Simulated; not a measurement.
# Cost against accuracy in the optics of Li2HfF6

Aim: to see which settings the spectrum of Li2HfF6 depends on, and what each costs.

Program: an electronic-structure code. Level of theory: DFT, r2SCAN, plane-wave PAW, default files, scalar-relativistic, independent-particle optical response without local fields. Results are calculated unless marked as measured.

## (1) The starting structure

Symmetry: P-31m, No. 162, trigonal system. Conventional cell: a = 4.975 Å, b = 4.975 Å, c = 4.645 Å, α = 90.00°, β = 90.00°, γ = 120.00°. Hf has 6 F at 2.02 Å nearest. Nearest to F lie 1 Hf at 2.02 Å and 2 Li at 2.02 Å. Nearest to Li lie 6 F at 2.02 Å. Farther neighbours and most contacts between anions are not listed.

Structure file:

```cif
data_structure
_symmetry_space_group_name_H-M 'P-31m'
_symmetry_Int_Tables_number 162
_cell_length_a 4.9748
_cell_length_b 4.9748
_cell_length_c 4.6449
_cell_angle_alpha 90.000
_cell_angle_beta 90.000
_cell_angle_gamma 120.000
_cell_volume 99.55
loop_
_atom_site_label
_atom_site_type_symbol
_atom_site_symmetry_multiplicity
_atom_site_Wyckoff_symbol
_atom_site_fract_x
_atom_site_fract_y
_atom_site_fract_z
_atom_site_occupancy
Hf1 Hf 1 a 0.00000 0.00000 0.00000 1
F1 F 6 k 0.00000 0.67220 0.74460 1
Li1 Li 2 d 0.66667 0.33333 0.50000 1
```

## (2) Spectrum

With the density converged, the vertical transitions are summed over the zone.

input.yaml

```yaml
crystal:
  lattice:
    - [4.9748, 0.0, 0.0]
    - [-2.4874, 4.3083031787, 0.0]
    - [0.0, 0.0, 4.6449]
  atoms:
    - { symbol: Hf, position: [0.0, 0.0, 0.0] }
    - { symbol: F, position: [0.0, 0.6722, 0.7446] }
    - { symbol: F, position: [0.3278, 0.3278, 0.7446] }
    - { symbol: F, position: [0.6722, 0.0, 0.7446] }
    - { symbol: F, position: [0.3278, 0.0, 0.2554] }
    - { symbol: F, position: [0.6722, 0.6722, 0.2554] }
    - { symbol: F, position: [0.0, 0.3278, 0.2554] }
    - { symbol: Li, position: [0.6666666667, 0.3333333333, 0.5] }
    - { symbol: Li, position: [0.3333333333, 0.6666666667, 0.5] }
kpoints:
  mp_grid: { grid: [6, 6, 5] }
scf:
  occupations: { method: fixed }
hamiltonian:
  xc: r2scan
  pseudopotentials: { kind: paw }
output:
  optics:
    e_range: [0, 14]
    de: 0.05
    sigma: 0.1
    nscf_kmesh: { grid: [6, 6, 5] }
    bands: { spectra_wanted_up_to: 14 }
```

Command:

```sh
dft run input.yaml --threads 4 --pin off --max-ram 8192MiB --backend cpu --events-out ev --progress --plain --runs-dir out
```

Numbers of over 12 decimals in the logs are rounded to 6 here.

The program printed:

```text
[...]
Crystal: 9 atoms, lattice volume = 99.554 Å³
Basis set: ecut = 500 eV, 2495 PW (Γ), exchange–correlation on 160×160×144 points (64 copies of the dense FFT grid, shifted against one another)
Bands: 46, of which v1, the nominal top of the filled ones, is band 37 counted from 1 (36 counted from 0)
[...]
Space group: P-31m (ITA 162), of the structure as read, at distance tolerance 4.6e-5 Å
k-points: 27 of 180
[...]
preconditioner: auto → Resta (q_TF=auto, 2.597 Å⁻¹)  ε∞=3.2  [insulator: Δε(μ)=8.508 eV  Ē_g=20.551 eV  n_scr=26 (ndim 8)  ℏωp=30.7 eV  f_vac=0.084  ε∞_Penn≈3.2]
[...]
SCF 1 converged in 10 iterations: F = -21017.864588 eV  dr2 = 2.59e-12
[...]
SCF converged after 10 iterations
Free energy (F): -21017.864588 eV
[...]
Fermi energy:    2.430656 eV
[...]
(head of the table of spectra)
# eps_inf(xx yy zz) = 2.328972 2.328972 2.348119
# eps_inf_bands = all
# eps_inf_summed_bands(xx yy zz) = 2.152433 2.152433 2.166463
# eps_inf_completed(xx yy zz) = 2.328972 2.328972 2.348119
# k_sum = mesh_cells
# eps2_relative_error = 0.0017
# eps_inf_relative_error = 0.0047
# f_sum_n_eff(xx yy zz) = 26.603768 26.603768 26.159514 of n_electrons = 74.000000
# f_sum_n_eff_momentum_only(xx yy zz) = 21.258019 21.258019 20.956089
# n_bands = 64
# n_bands_set_by = photon_energy
# valid_up_to_ev = 24.973288
# loss_band_truncation_warned_of = loss_summed_bands_xx loss_summed_bands_yy
# evaluated_top_ev = 88.550000
# all_electron_strengths = true
# band_completion = completed
# lanczos_steps = 9
# wanted_up_to_ev = 14.000000
# change_inside_cells = 0.0007 (estimated)
```

Wall time 2.5 min (4 threads of AMD EPYC (Zen 3), shared host); peak memory 1.6 GiB.

This step gave:

```
electronic dielectric constant ε∞, mean over x, y and z (by symmetry where fewer were run) : 2.335
absorption onset, first axis (α over 10⁴ cm⁻¹, or the direct gap if that lies higher)      : 8.378 eV
main peak of Im epsilon, first axis                                                        : 9.045 eV
least direct gap on the mesh                                                               : 8.378 eV
bands summed                                                                               : 64
spectra valid up to                                                                        : 24.97 eV
program's estimate of the k-sum error in Im epsilon                                        : 0.17 %
electrons in the f-sum                                                                     : 26.60
```

The Im ε has structure finer than the step of the table below, so its rows give means over 0.5 eV, whole bins alone (the curve runs from 0 to 14 eV). Peaks (eV: height): E ∥ x or y 9.05: 4.61, 13.25: 3.18; E ∥ z 8.60: 3.79, 12.70: 3.37.

The Im ε by photon energy; means over each step:

```tsv
photon energy (eV)	E ∥ x or y	E ∥ z
7.5	0	0
8.0	4.1e-5	0.00227
8.5	1.02	2.13
9.0	4.06	3.06
9.5	1.98	1.97
10.0	1.25	1.49
10.5	0.996	1.11
11.0	0.902	0.908
11.5	1.04	0.987
12.0	1.21	1.04
12.5	2.26	2.45
13.0	2.92	3.22
13.5	2.89	2.83
```

## (3) Scissors of 0.4 eV

The gap is opened by hand; the transitions move up and the static response falls.

input.yaml, as its differences from that of step 2:

```diff
@@ -27,2 +27,3 @@
     sigma: 0.1
+    scissors: 0.4
     nscf_kmesh: { grid: [6, 6, 5] }
```

The program printed:

```text
[...]
Crystal: 9 atoms, lattice volume = 99.554 Å³
Basis set: ecut = 500 eV, 2495 PW (Γ), exchange–correlation on 160×160×144 points (64 copies of the dense FFT grid, shifted against one another)
Bands: 46, of which v1, the nominal top of the filled ones, is band 37 counted from 1 (36 counted from 0)
[...]
k-points: 27 of 180
[...]
SCF 1 converged in 10 iterations: F = -21017.864588 eV  dr2 = 2.59e-12
[...]
SCF converged after 10 iterations
Free energy (F): -21017.864588 eV
[...]
Fermi energy:    2.430656 eV
[...]
(head of the table of spectra)
# eps_inf(xx yy zz) = 2.294515 2.294515 2.312408
# eps_inf_bands = all
# eps_inf_summed_bands(xx yy zz) = 2.110432 2.110432 2.124889
# eps_inf_completed(xx yy zz) = 2.294515 2.294515 2.312408
# k_sum = mesh_cells
# eps2_relative_error = 0.0018
# eps_inf_relative_error = 0.0048
# f_sum_n_eff(xx yy zz) = 26.042044 26.042044 25.684640 of n_electrons = 74.000000
# f_sum_n_eff_momentum_only(xx yy zz) = 20.867765 20.867765 20.629474
# n_bands = 63
# n_bands_set_by = photon_energy
# valid_up_to_ev = 24.903034
# loss_band_truncation_warned_of = loss_summed_bands_xx loss_summed_bands_yy loss_summed_bands_zz
# evaluated_top_ev = 88.500000
# all_electron_strengths = true
# band_completion = completed
# lanczos_steps = 9
# wanted_up_to_ev = 14.000000
# change_inside_cells = 0.0007 (estimated)
```

Wall time 2.4 min (4 threads); peak memory 1.5 GiB; 9.1 min of CPU time.

Read-outs, printed or worked out from the files:

| Property | Result |
| --- | --- |
| electronic dielectric constant ε∞, mean over x, y and z (by symmetry where fewer were run) | 2.300 |
| absorption onset, first axis (α over 10⁴ cm⁻¹, or the direct gap if that lies higher) | 8.778 eV |
| main peak of Im epsilon, first axis | 9.445 eV |
| least direct gap on the mesh | 8.778 eV |
| bands summed | 63 |
| spectra valid up to | 24.90 eV |
| program's estimate of the k-sum error in Im epsilon | 0.18 % |
| electrons in the f-sum | 26.04 |

The Im ε, E ∥ x or y has structure finer than the step of the table below, so its rows give means over 0.5 eV, whole bins alone (the curve runs from 0 to 14 eV). Peaks (eV: height): base run 9.05: 4.61, 13.25: 3.18; scissors of 0.4 eV 9.45: 4.61, 13.65: 3.18.

The runs together, line E ∥ x or y. Im ε, E ∥ x or y against photon energy; means over each step:

```tsv
photon energy (eV)	base run	scissors of 0.4 eV
8.0	4.1e-5	0
8.5	1.02	0.00155
9.0	4.06	1.73
9.5	1.98	3.85
10.0	1.25	1.78
10.5	0.996	1.18
11.0	0.902	0.947
11.5	1.04	0.926
12.0	1.21	1.06
12.5	2.26	1.35
13.0	2.92	2.43
13.5	2.89	3.01
```

ε∞ goes from 2.34 to 2.30, the least direct gap goes from 8.38 to 8.78 eV, the onset goes from 8.38 to 8.78 eV and the main peak goes from 9.04 to 9.44 eV, at about the same cost.

## (4) Scissors of 0.8 eV

A scissors shift moves all empty bands up rigidly, as a cheap stand-in for the quasiparticle correction.

input.yaml, as its differences from that of step 3:

```diff
@@ -27,3 +27,3 @@
     sigma: 0.1
-    scissors: 0.4
+    scissors: 0.8
     nscf_kmesh: { grid: [6, 6, 5] }
```

The program printed:

```text
[...]
Crystal: 9 atoms, lattice volume = 99.554 Å³
Basis set: ecut = 500 eV, 2495 PW (Γ), exchange–correlation on 160×160×144 points (64 copies of the dense FFT grid, shifted against one another)
Bands: 46, of which v1, the nominal top of the filled ones, is band 37 counted from 1 (36 counted from 0)
[...]
k-points: 27 of 180
[...]
SCF 1 converged in 10 iterations: F = -21017.864588 eV  dr2 = 2.59e-12
[...]
SCF converged after 10 iterations
Free energy (F): -21017.864588 eV
[...]
Fermi energy:    2.430656 eV
[...]
(head of the table of spectra)
# eps_inf(xx yy zz) = 2.262118 2.262118 2.279253
# eps_inf_bands = all
# eps_inf_summed_bands(xx yy zz) = 2.070126 2.070126 2.085095
# eps_inf_completed(xx yy zz) = 2.262118 2.262118 2.279253
# k_sum = mesh_cells
# eps2_relative_error = 0.0018
# eps_inf_relative_error = 0.0050
# f_sum_n_eff(xx yy zz) = 25.446272 25.446272 25.204593 of n_electrons = 74.000000
# f_sum_n_eff_momentum_only(xx yy zz) = 20.458852 20.458852 20.298382
# n_bands = 62
# n_bands_set_by = photon_energy
# valid_up_to_ev = 24.882632
[...]
# evaluated_top_ev = 88.450000
# all_electron_strengths = true
# band_completion = completed
# lanczos_steps = 9
# wanted_up_to_ev = 14.000000
# change_inside_cells = 0.0007 (estimated)
```

The job ended after 2.5 min (4 threads; peak memory 1.5 GiB; 9.4 min of CPU time).

Read-outs, printed or worked out from the files:

- electronic dielectric constant ε∞, mean over x, y and z (by symmetry where fewer were run): 2.268
- absorption onset, first axis (α over 10⁴ cm⁻¹, or the direct gap if that lies higher): 9.178 eV
- main peak of Im epsilon, first axis: 9.845 eV
- least direct gap on the mesh: 9.178 eV
- bands summed: 62
- spectra valid up to: 24.88 eV
- electrons in the f-sum: 25.45

The Im ε, E ∥ x or y has structure finer than the step of the table below, so its rows give means over 0.5 eV, whole bins alone (the curve runs from 0 to 14 eV). Peaks (eV: height): base run 9.05: 4.61, 13.25: 3.18; scissors of 0.8 eV 9.85: 4.61.

The runs together, line E ∥ x or y. The Im ε, E ∥ x or y by photon energy; means over each step:

```tsv
photon energy (eV)	base run	scissors of 0.8 eV
8.0	4.1e-5	0
8.5	1.02	0
9.0	4.06	0.0227
9.5	1.98	2.58
10.0	1.25	3.38
10.5	0.996	1.64
11.0	0.902	1.13
11.5	1.04	0.910
12.0	1.21	0.948
12.5	2.26	1.07
13.0	2.92	1.56
13.5	2.89	2.56
```

ε∞ goes from 2.34 to 2.27, the least direct gap goes from 8.38 to 9.18 eV, the onset goes from 8.38 to 9.18 eV and the main peak goes from 9.04 to 9.84 eV, at about the same cost.

## (5) Scissors of 1.2 eV

input.yaml, as its differences from that of step 4:

```diff
@@ -27,3 +27,3 @@
     sigma: 0.1
-    scissors: 0.8
+    scissors: 1.2
     nscf_kmesh: { grid: [6, 6, 5] }
```

The program printed:

```text
[...]
Crystal: 9 atoms, lattice volume = 99.554 Å³
Basis set: ecut = 500 eV, 2495 PW (Γ), exchange–correlation on 160×160×144 points (64 copies of the dense FFT grid, shifted against one another)
Bands: 46, of which v1, the nominal top of the filled ones, is band 37 counted from 1 (36 counted from 0)
[...]
k-points: 27 of 180
[...]
SCF 1 converged in 10 iterations: F = -21017.864588 eV  dr2 = 2.59e-12
[...]
SCF converged after 10 iterations
Free energy (F): -21017.864588 eV
[...]
Fermi energy:    2.430656 eV
[...]
(head of the table of spectra)
# eps_inf(xx yy zz) = 2.231786 2.231786 2.248697
# eps_inf_bands = all
# eps_inf_summed_bands(xx yy zz) = 2.028778 2.028778 2.046585
# eps_inf_completed(xx yy zz) = 2.231786 2.231786 2.248697
# k_sum = mesh_cells
# eps2_relative_error = 0.0019
# eps_inf_relative_error = 0.0053
# f_sum_n_eff(xx yy zz) = 24.699842 24.699842 24.677322 of n_electrons = 74.000000
# f_sum_n_eff_momentum_only(xx yy zz) = 19.929150 19.929150 19.923511
# n_bands = 61
# n_bands_set_by = photon_energy
# valid_up_to_ev = 24.292128
[...]
# evaluated_top_ev = 87.400000
# all_electron_strengths = true
# band_completion = completed
# lanczos_steps = 9
# wanted_up_to_ev = 14.000000
# change_inside_cells = 0.0007 (estimated)
```

Elapsed: 2.4 min, on 4 threads; peak memory 1.5 GiB; 9 min of CPU time.

This step gave:

- electronic dielectric constant ε∞, mean over x, y and z (by symmetry where fewer were run): 2.237
- absorption onset, first axis (α over 10⁴ cm⁻¹, or the direct gap if that lies higher): 9.578 eV
- main peak of Im epsilon, first axis: 10.24 eV
- least direct gap on the mesh: 9.578 eV
- bands summed: 61
- spectra valid up to: 24.29 eV
- program's estimate of the k-sum error in Im epsilon: 0.19 %
- electrons in the f-sum: 24.70

The Im ε, E ∥ x or y has structure finer than the step of the table below, so its rows give means over 0.5 eV, whole bins alone (the curve runs from 0 to 14 eV). Peaks (eV: height): base run 9.05: 4.61, 13.25: 3.18; scissors of 1.2 eV 10.25: 4.61.

The runs together, line E ∥ x or y. Table of Im ε, E ∥ x or y by photon energy; means over each step:

```tsv
photon energy (eV)	base run	scissors of 1.2 eV
8.0	4.1e-5	0
8.5	1.02	0
9.0	4.06	0
9.5	1.98	0.148
10.0	1.25	3.36
10.5	0.996	2.87
11.0	0.902	1.49
11.5	1.04	1.10
12.0	1.21	0.886
12.5	2.26	0.977
13.0	2.92	1.09
13.5	2.89	1.80
```

ε∞ goes from 2.34 to 2.24, the least direct gap goes from 8.38 to 9.58 eV, the onset goes from 8.38 to 9.58 eV and the main peak goes from 9.04 to 10.2 eV, at about the same cost.

## (6) Scissors of 1.6 eV

input.yaml, as its differences from that of step 5:

```diff
@@ -27,3 +27,3 @@
     sigma: 0.1
-    scissors: 1.2
+    scissors: 1.6
     nscf_kmesh: { grid: [6, 6, 5] }
```

The program printed:

```text
[...]
Crystal: 9 atoms, lattice volume = 99.554 Å³
Basis set: ecut = 500 eV, 2495 PW (Γ), exchange–correlation on 160×160×144 points (64 copies of the dense FFT grid, shifted against one another)
Bands: 46, of which v1, the nominal top of the filled ones, is band 37 counted from 1 (36 counted from 0)
[...]
k-points: 27 of 180
[...]
SCF 1 converged in 10 iterations: F = -21017.864588 eV  dr2 = 2.59e-12
[...]
SCF converged after 10 iterations
Free energy (F): -21017.864588 eV
[...]
Fermi energy:    2.430656 eV
[...]
(head of the table of spectra)
# eps_inf(xx yy zz) = 2.202990 2.202990 2.219225
# eps_inf_bands = all
# eps_inf_summed_bands(xx yy zz) = 2.001918 2.001918 2.019033
# eps_inf_completed(xx yy zz) = 2.202990 2.202990 2.219225
# k_sum = mesh_cells
# eps2_relative_error = 0.0019
# eps_inf_relative_error = 0.0053
# f_sum_n_eff(xx yy zz) = 24.699842 24.699842 24.677322 of n_electrons = 74.000000
# f_sum_n_eff_momentum_only(xx yy zz) = 19.929150 19.929150 19.923511
# n_bands = 61
# n_bands_set_by = photon_energy
# valid_up_to_ev = 24.692128
[...]
# evaluated_top_ev = 87.800000
# all_electron_strengths = true
# band_completion = completed
# lanczos_steps = 9
# wanted_up_to_ev = 14.000000
# change_inside_cells = 0.0007 (estimated)
```

Wall time 2.4 min (4 threads); peak memory 1.5 GiB.

Numbers from this step:

```
electronic dielectric constant ε∞, mean over x, y and z (by symmetry where fewer were run) : 2.208
absorption onset, first axis (α over 10⁴ cm⁻¹, or the direct gap if that lies higher)      : 9.978 eV
main peak of Im epsilon, first axis                                                        : 10.64 eV
least direct gap on the mesh                                                               : 9.978 eV
spectra valid up to                                                                        : 24.69 eV
```

The Im ε, E ∥ x or y has structure finer than the step of the table below, so its rows give means over 0.5 eV, whole bins alone (the curve runs from 0 to 14 eV). Peaks (eV: height): base run 9.05: 4.61, 13.25: 3.18; scissors of 1.6 eV 10.65: 4.61.

The runs together, line E ∥ x or y. Im ε, E ∥ x or y against photon energy; means over each step:

```tsv
photon energy (eV)	base run	scissors of 1.6 eV
8.0	4.1e-5	0
8.5	1.02	0
9.0	4.06	0
9.5	1.98	0
10.0	1.25	0.487
10.5	0.996	3.90
11.0	0.902	2.35
11.5	1.04	1.35
12.0	1.21	1.05
12.5	2.26	0.884
13.0	2.92	1.01
13.5	2.89	1.13
```

ε∞ goes from 2.34 to 2.21, the least direct gap goes from 8.38 to 9.98 eV, the onset goes from 8.38 to 9.98 eV and the main peak goes from 9.04 to 10.6 eV, at about the same cost.

## (7) Scissors of 2 eV

input.yaml, as its differences from that of step 6:

```diff
@@ -27,3 +27,3 @@
     sigma: 0.1
-    scissors: 1.6
+    scissors: 2.0
     nscf_kmesh: { grid: [6, 6, 5] }
```

The program printed:

```text
[...]
Crystal: 9 atoms, lattice volume = 99.554 Å³
Basis set: ecut = 500 eV, 2495 PW (Γ), exchange–correlation on 160×160×144 points (64 copies of the dense FFT grid, shifted against one another)
Bands: 46, of which v1, the nominal top of the filled ones, is band 37 counted from 1 (36 counted from 0)
[...]
k-points: 27 of 180
[...]
SCF 1 converged in 10 iterations: F = -21017.864588 eV  dr2 = 2.59e-12
[...]
SCF converged after 10 iterations
Free energy (F): -21017.864588 eV
[...]
Fermi energy:    2.430656 eV
[...]
(head of the table of spectra)
# eps_inf(xx yy zz) = 2.175425 2.175425 2.191537
# eps_inf_bands = all
# eps_inf_summed_bands(xx yy zz) = 1.961754 1.961754 1.981784
# eps_inf_completed(xx yy zz) = 2.175425 2.175425 2.191537
# k_sum = mesh_cells
# eps2_relative_error = 0.0019
# eps_inf_relative_error = 0.0057
# f_sum_n_eff(xx yy zz) = 23.857501 23.857501 24.066784 of n_electrons = 74.000000
# f_sum_n_eff_momentum_only(xx yy zz) = 19.337947 19.337947 19.478004
# n_bands = 60
# n_bands_set_by = photon_energy
# valid_up_to_ev = 24.600256
# loss_band_truncation_warned_of = loss_summed_bands_zz
# evaluated_top_ev = 87.700000
# all_electron_strengths = true
# band_completion = completed
# lanczos_steps = 9
# wanted_up_to_ev = 14.000000
# change_inside_cells = 0.0008 (estimated)
```

It took 2.2 min on 4 threads; peak memory 1.5 GiB.

This step gave:

* electronic dielectric constant ε∞, mean over x, y and z (by symmetry where fewer were run): 2.181
* absorption onset, first axis (α over 10⁴ cm⁻¹, or the direct gap if that lies higher): 10.38 eV
* main peak of Im epsilon, first axis: 11.04 eV
* least direct gap on the mesh: 10.38 eV
* bands summed: 60
* spectra valid up to: 24.60 eV
* electrons in the f-sum: 23.86

The Im ε, E ∥ x or y has structure finer than the step of the table below, so its rows give means over 0.5 eV, whole bins alone (the curve runs from 0 to 14 eV). Peaks (eV: height): base run 9.05: 4.61, 13.25: 3.18; scissors of 2 eV 11.05: 4.61.

The runs together, line E ∥ x or y. The Im ε, E ∥ x or y by photon energy; means over each step:

```tsv
photon energy (eV)	base run	scissors of 2 eV
8.0	4.1e-5	0
8.5	1.02	0
9.0	4.06	0
9.5	1.98	0
10.0	1.25	4.1e-5
10.5	0.996	1.02
11.0	0.902	4.06
11.5	1.04	1.98
12.0	1.21	1.25
12.5	2.26	0.996
13.0	2.92	0.902
13.5	2.89	1.04
```

ε∞ goes from 2.34 to 2.18, the least direct gap goes from 8.38 to 10.4 eV, the onset goes from 8.38 to 10.4 eV and the main peak goes from 9.04 to 11.0 eV, at about the same cost.

## (8) Runs side by side

Times are for 4 threads of AMD EPYC (Zen 3), shared host. The runs compared:

```tsv
no.	run	absorption onset, first axis (α over 10⁴ cm⁻¹, or the direct gap if that lies higher) (eV)	main peak of Im epsilon, first axis (eV)	electronic dielectric constant ε∞, mean over x, y and z (by symmetry where fewer were run)	time	memory (GiB)
1	spectrum	8.378	9.045	2.335	2.5 min	1.6
2	scissors of 0.4 eV	8.778	9.445	2.300	2.4 min	1.5
3	scissors of 0.8 eV	9.178	9.845	2.268	2.5 min	1.5
4	scissors of 1.2 eV	9.578	10.24	2.237	2.4 min	1.5
5	scissors of 1.6 eV	9.978	10.64	2.208	2.4 min	1.5
6	scissors of 2 eV	10.38	11.04	2.181	2.2 min	1.5
```

## (9) Summary of results

* electronic dielectric constant ε∞, mean over x, y and z (by symmetry where fewer were run) (independent particles): 2.34
* absorption onset, first axis (α over 10⁴ cm⁻¹, or the direct gap if that lies higher): 8.38 eV
* main peak of Im epsilon, first axis: 9.04 eV

**Reading.** ε∞ moves most in “scissors of 2 eV” (-7 %), “scissors of 1.6 eV” (-5 %) and “scissors of 1.2 eV” (-4 %). Absorption passes 10⁴ cm⁻¹ from the direct gap on, 8.38 eV, in the ultraviolet, so the visible is passed. Across the runs of step 8 the absorption onset, first axis (α over 10⁴ cm⁻¹, or the direct gap if that lies higher) runs from 8.38 eV (spectrum) to 10.4 eV (scissors of 2 eV). Excitons and phonon-assisted transitions are missing, and so are local fields; r2SCAN gaps are as a rule too small, which pulls the onset down and ε∞ up. In the base run ε includes the program's bounded estimate of what the bands above those summed add. Spin-orbit coupling is left out although heavy atoms are present.

[Logs are printed without paths, hosts, clocks, repeated set-up lines and the standing remarks that a program may print on its own settings, such as how far it seeks lower states.]

[Hosts, paths, dates, database ids (printed as entryN), source tags and the programs' standing remarks are cut or masked in the printed files.]
